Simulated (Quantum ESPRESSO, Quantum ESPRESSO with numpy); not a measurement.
# AlN under biaxial strain, [001] free, part 2 of 2

How do the gap, the valleys and the masses of AlN change in a film strained to its substrate, grown along [001]? The cell was relaxed beforehand at this level; its volume lies 0.3 % over that of the starting entry.

Quantum ESPRESSO 7.5; DFT PBEsol, scalar-relativistic, plane waves, GBRV ultrasoft pseudopotentials.

So far, gap (eV): step 4 (band edges, strain +0 %) 4.07; step 8 (strain 0.005) 3.97; step 10 (strain -0.01) 4.28; step 12 (strain 0.01) 3.87; step 14 (strain -0.015) 4.38.

The database entry behind the starting cell differs from later determinations by our own check (inner coordinate u about 0.002 short), so it need not match the best structure at ambient conditions.

## Step 15: Cell, strain +1.5 %

The cell differs from the one that the last finished run ended in (a 3.068 → 3.162 Å, b 3.068 → 3.162 Å, c 5.031 → 4.941 Å).

relax.in

```
&control
   calculation = 'relax'
   prefix = 'x'
   outdir = './tmp'
   pseudo_dir = './pseudo'
   tprnfor = .true.
   tstress = .true.
   forc_conv_thr = 1.5d-04
   etot_conv_thr = 1.0d-06
   nstep = 40
/
&system
   ibrav = 0
   nat = 4
   ntyp = 2
   ecutwfc = 45.0
   ecutrho = 270.0
   occupations = 'smearing'
   smearing = 'gaussian'
   degauss = 0.001
/
&electrons
   conv_thr = 1.0d-10
   mixing_beta = 0.7
   electron_maxstep = 100
/
&ions
/
ATOMIC_SPECIES
 Al     26.9815  Al.upf
 N      14.0070  N.upf
CELL_PARAMETERS angstrom
     3.161782024    0.000000000    0.000000000
    -1.580891012    2.738183554    0.000000000
     0.000000000    0.000000000    4.941313166
ATOMIC_POSITIONS crystal
 Al     0.333333333   0.666666667  -0.000911579
 Al     0.666666667   0.333333333   0.499088421
 N      0.333333333   0.666666667   0.380911579
 N      0.666666667   0.333333333   0.880911579
K_POINTS automatic
 6 6 4 0 0 0
```

Started as:

```
$ OMP_NUM_THREADS=1 mpirun -n 4 pw.x -nk 4 -in relax.in > relax.out
```

Run time: 5.3 s. Hardware: 4 MPI ranks of Arm Neoverse V2, shared host; peak memory 0.19 GiB.

With a free strain of -0.94 %, built into this cell, the stress on the free axis is gone.

## Step 16: Band edges, strain +1.5 %

bands.in

```
&control
  verbosity = 'high'
   calculation = 'bands'
   prefix = 'x'
   outdir = './tmp'
   pseudo_dir = './pseudo'
/
&system
  nbnd = 18
   ibrav = 0
   nat = 4
   ntyp = 2
   ecutwfc = 45.0
   ecutrho = 270.0
   occupations = 'smearing'
   smearing = 'gaussian'
   degauss = 0.001
/
&electrons
  diago_full_acc = .true.
  diago_thr_init = 1.0d-9
   conv_thr = 1.0d-10
   mixing_beta = 0.7
   electron_maxstep = 100
/
ATOMIC_SPECIES
 Al     26.9815  Al.upf
 N      14.0070  N.upf
CELL_PARAMETERS angstrom
     3.161782024    0.000000000    0.000000000
    -1.580891012    2.738183554    0.000000000
     0.000000000    0.000000000    4.941313166
ATOMIC_POSITIONS crystal
 Al     0.333333333   0.666666667  -0.003177083
 Al     0.666666667   0.333333333   0.496822917
 N      0.333333333   0.666666667   0.383177083
 N      0.666666667   0.333333333   0.883177083
K_POINTS crystal
 106
   0.000000000  0.000000000  0.000000000 1
   0.004025706 -0.002012853  0.000000000 1
   0.000000000  0.003486364  0.000000000 1
   0.000000000  0.000000000  0.006291475 1
   0.002846604  0.001041929  0.000000000 1
   0.002846604 -0.003888533  0.000000000 1
   0.002846604 -0.001423302  0.004448745 1
   0.002846604 -0.001423302 -0.004448745 1
      [... 98 more points cut here ...]
```

Started as:

```
$ OMP_NUM_THREADS=1 mpirun -n 4 pw.x -nk 4 -in bands.in > bands.out
```

The job ended after 4.7 s (4 MPI ranks; peak memory 0.19 GiB; 19 s of CPU time).

Principal masses from central differences at 0.008 and 0.03 1/Å; none where several bands meet, where no mass tensor could be fitted or where the gap at the point is too small for a parabola; 0.04 and 0.08 1/Å away from Γ, extrapolated to zero step, since the plane-wave count jumps with k. Band extrema:

```tsv
band	point	k1	k2	k3	valleys in the zone	degeneracy	E - E_VBM (eV)	direct gap there (eV)	m1 (m_e)	m2 (m_e)	m3 (m_e)	DOS mass of one valley (m_e)	conductivity mass (m_e)	non-parabolicity (1/eV)
conduction	Γ	0	0	0	1	1	3.772	3.772	0.287	0.287	0.288	0.287	0.287	-
valence	Γ	0	0	0	1	1	0	3.772	0.242	3.43	3.43	1.42	0.635	-
```

The gap is 3.772 eV, -303 meV against the first member of the series.

## Step 17: Cell, strain -2 %

The cell differs from the one that the last finished run ended in (a 3.162 → 3.053 Å, b 3.162 → 3.053 Å, c 4.941 → 5.045 Å).

Changes to relax.in since step 15:

```diff
@@ -32,5 +32,5 @@
 CELL_PARAMETERS angstrom
-     3.161782024    0.000000000    0.000000000
-    -1.580891012    2.738183554    0.000000000
-     0.000000000    0.000000000    4.941313166
+     3.052755058    0.000000000    0.000000000
+    -1.526377529    2.643763432    0.000000000
+     0.000000000    0.000000000    5.045354197
 ATOMIC_POSITIONS crystal
```

Started as:

```
$ OMP_NUM_THREADS=1 mpirun -n 4 pw.x -nk 4 -in relax.in > relax.out
```

Elapsed: 6.3 s, on 4 MPI ranks; peak memory 0.19 GiB.

With a free strain of +1.15 %, built into this cell, the stress on the free axis is gone.

## Step 18: Band edges, strain -2 %

bands.in

```
&control
  verbosity = 'high'
   calculation = 'bands'
   prefix = 'x'
   outdir = './tmp'
   pseudo_dir = './pseudo'
/
&system
  nbnd = 18
   ibrav = 0
   nat = 4
   ntyp = 2
   ecutwfc = 45.0
   ecutrho = 270.0
   occupations = 'smearing'
   smearing = 'gaussian'
   degauss = 0.001
/
&electrons
  diago_full_acc = .true.
  diago_thr_init = 1.0d-9
   conv_thr = 1.0d-10
   mixing_beta = 0.7
   electron_maxstep = 100
/
ATOMIC_SPECIES
 Al     26.9815  Al.upf
 N      14.0070  N.upf
CELL_PARAMETERS angstrom
     3.052755058    0.000000000    0.000000000
    -1.526377529    2.643763432    0.000000000
     0.000000000    0.000000000    5.045354197
ATOMIC_POSITIONS crystal
 Al     0.333333333   0.666666667   0.002010827
 Al     0.666666667   0.333333333   0.502010827
 N      0.333333333   0.666666667   0.377989173
 N      0.666666667   0.333333333   0.877989173
K_POINTS crystal
 106
   0.000000000  0.000000000  0.000000000 1
   0.003886888 -0.001943444  0.000000000 1
   0.000000000  0.003366144  0.000000000 1
   0.000000000  0.000000000  0.006423944 1
   0.002748445  0.001006001  0.000000000 1
   0.002748445 -0.003754446  0.000000000 1
   0.002748445 -0.001374223  0.004542415 1
   0.002748445 -0.001374223 -0.004542415 1
      [... 98 more points cut here ...]
```

Started as:

```
$ OMP_NUM_THREADS=1 mpirun -n 4 pw.x -nk 4 -in bands.in > bands.out
```

Wall time 5.1 s (4 MPI ranks); peak memory 0.19 GiB; 20 s of CPU time.

Principal masses from central differences at 0.008 and 0.03 1/Å; none where several bands meet, where no mass tensor could be fitted or where the gap at the point is too small for a parabola; 0.04 and 0.08 1/Å away from Γ, extrapolated to zero step, since the plane-wave count jumps with k. Band extrema:

```tsv
band	point	k1	k2	k3	valleys in the zone	degeneracy	E - E_VBM (eV)	direct gap there (eV)	m1 (m_e)	m2 (m_e)	m3 (m_e)	DOS mass of one valley (m_e)	conductivity mass (m_e)	non-parabolicity (1/eV)
conduction	Γ	0	0	0	1	1	4.404	4.404	0.28	0.319	0.319	0.306	0.305	-
valence	Γ	0	0	0	1	2	0	4.404	-	-	-	-	-	-
```

The gap is 4.404 eV, +330 meV against the first member of the series.

## Step 19: Cell, strain +2 %

The cell differs from the one that the last finished run ended in (a 3.053 → 3.177 Å, b 3.053 → 3.177 Å, c 5.045 → 4.925 Å).

Changes to relax.in since step 17:

```diff
@@ -32,5 +32,5 @@
 CELL_PARAMETERS angstrom
-     3.052755058    0.000000000    0.000000000
-    -1.526377529    2.643763432    0.000000000
-     0.000000000    0.000000000    5.045354197
+     3.177357305    0.000000000    0.000000000
+    -1.588678652    2.751672143    0.000000000
+     0.000000000    0.000000000    4.924634770
 ATOMIC_POSITIONS crystal
```

Started as:

```
$ OMP_NUM_THREADS=1 mpirun -n 4 pw.x -nk 4 -in relax.in > relax.out
```

It took 6.4 s on 4 MPI ranks; peak memory 0.19 GiB.

With a free strain of -1.27 %, built into this cell, the stress on the free axis is gone.

## Step 20: Band edges, strain +2 %

bands.in

```
&control
  verbosity = 'high'
   calculation = 'bands'
   prefix = 'x'
   outdir = './tmp'
   pseudo_dir = './pseudo'
/
&system
  nbnd = 18
   ibrav = 0
   nat = 4
   ntyp = 2
   ecutwfc = 45.0
   ecutrho = 270.0
   occupations = 'smearing'
   smearing = 'gaussian'
   degauss = 0.001
/
&electrons
  diago_full_acc = .true.
  diago_thr_init = 1.0d-9
   conv_thr = 1.0d-10
   mixing_beta = 0.7
   electron_maxstep = 100
/
ATOMIC_SPECIES
 Al     26.9815  Al.upf
 N      14.0070  N.upf
CELL_PARAMETERS angstrom
     3.177357305    0.000000000    0.000000000
    -1.588678652    2.751672143    0.000000000
     0.000000000    0.000000000    4.924634770
ATOMIC_POSITIONS crystal
 Al     0.333333333   0.666666667  -0.003959837
 Al     0.666666667   0.333333333   0.496040163
 N      0.333333333   0.666666667   0.383959837
 N      0.666666667   0.333333333   0.883959837
K_POINTS crystal
 106
   0.000000000  0.000000000  0.000000000 1
   0.004045537 -0.002022768  0.000000000 1
   0.000000000  0.003503538  0.000000000 1
   0.000000000  0.000000000  0.006270240 1
   0.002860627  0.001047062  0.000000000 1
   0.002860627 -0.003907689  0.000000000 1
   0.002860627 -0.001430313  0.004433729 1
   0.002860627 -0.001430313 -0.004433729 1
      [... 98 more points cut here ...]
```

Started as:

```
$ OMP_NUM_THREADS=1 mpirun -n 4 pw.x -nk 4 -in bands.in > bands.out
```

The job ended after 4.8 s (4 MPI ranks; peak memory 0.19 GiB).

Principal masses from central differences at 0.008 and 0.03 1/Å; none where several bands meet, where no mass tensor could be fitted or where the gap at the point is too small for a parabola; 0.04 and 0.08 1/Å away from Γ, extrapolated to zero step, since the plane-wave count jumps with k. Band extrema:

```tsv
band	point	k1	k2	k3	valleys in the zone	degeneracy	E - E_VBM (eV)	direct gap there (eV)	m1 (m_e)	m2 (m_e)	m3 (m_e)	DOS mass of one valley (m_e)	conductivity mass (m_e)	non-parabolicity (1/eV)
conduction	Γ	0	0	0	1	1	3.672	3.672	0.283	0.283	0.287	0.284	0.284	-
valence	Γ	0	0	0	1	1	0	3.672	0.243	3.21	3.23	1.36	0.632	-
```

The gap is 3.672 eV, -402 meV against the first member of the series.

## Step 21: The series

This step: DFT PBEsol, scalar-relativistic, plane waves, GBRV ultrasoft pseudopotentials (Quantum ESPRESSO with numpy post-processing).

In-plane strain imposed, axis 001 free. Series, by row:

```tsv
imposed strain	strain of the first free axis	strain of the second free axis	pressure (GPa)	volume (Å³/atom)	gap (eV)	VBM	CBM	electron conductivity mass (m_e)	hole conductivity mass (m_e)	next valence level below the top (eV)	next conduction valley above the bottom (eV)
-0.02	0.01145	-	6.54	10.18	4.404	Γ	Γ	0.305	2.72	0.0745	-
-0.015	0.00865	-	4.81	10.26	4.379	Γ	Γ	0.303	-	0.0023	-
-0.01	0.00584	-	3.14	10.33	4.277	Γ	Γ	0.3	0.676	0.0757	-
-0.005	0.003	-	1.53	10.41	4.176	Γ	Γ	0.297	0.659	-	-
0	0	-	0	10.48	4.074	Γ	Γ	0.295	0.651	-	0.7222
0.005	-0.003	-	-1.49	10.55	3.973	Γ	Γ	0.292	0.645	-	-
0.01	-0.00613	-	-2.9	10.62	3.872	Γ	Γ	0.29	0.643	-	-
0.015	-0.00941	-	-4.25	10.7	3.772	Γ	Γ	0.287	0.635	-	-
0.02	-0.01275	-	-5.54	10.76	3.672	Γ	Γ	0.284	0.632	-	-
```

## Step 22: Summary of results

```
strain -2 %   : gap 4.404 eV, electron conductivity mass 0.305 mₑ
strain -1.5 % : gap 4.379 eV, electron conductivity mass 0.303 mₑ
strain -1 %   : gap 4.277 eV, electron conductivity mass 0.3 mₑ
strain -0.5 % : gap 4.176 eV, electron conductivity mass 0.297 mₑ
strain +0 %   : gap 4.074 eV, electron conductivity mass 0.295 mₑ
strain +0.5 % : gap 3.973 eV, electron conductivity mass 0.292 mₑ
strain +1 %   : gap 3.872 eV, electron conductivity mass 0.29 mₑ
strain +1.5 % : gap 3.772 eV, electron conductivity mass 0.287 mₑ
strain +2 %   : gap 3.672 eV, electron conductivity mass 0.284 mₑ
```

**Reading.** Under compression the gap changes by +173 meV for each per cent of compression (line through 5 points, worst residual 30 meV). Under tension the gap changes by -201 meV for each per cent of tension (line through 5 points, worst residual 1 meV). At small strain the free axis responds with -0.60 times the imposed strain, which is −2C13/C33 for this axis. The structure type is kept, and no dislocations or phase changes relieve the strain. Valleys keep the names that they have in the unstrained crystal. Masses in the series are curvatures where the edge is a single band and thermal averages where it is degenerate or crowded, so they are not all alike in kind. Semilocal functionals usually give gaps that are too small, and light masses that are too light along with them.

[Launcher and loader lines and one remark on files are left out of these logs.]

[Logs are printed without paths, hosts, clocks, repeated set-up lines and the standing remarks that a program may print on its own settings, such as how far it seeks lower states.]

[Hosts, paths, dates, database ids (printed as entryN), source tags and the programs' standing remarks are cut or masked in the printed files.]
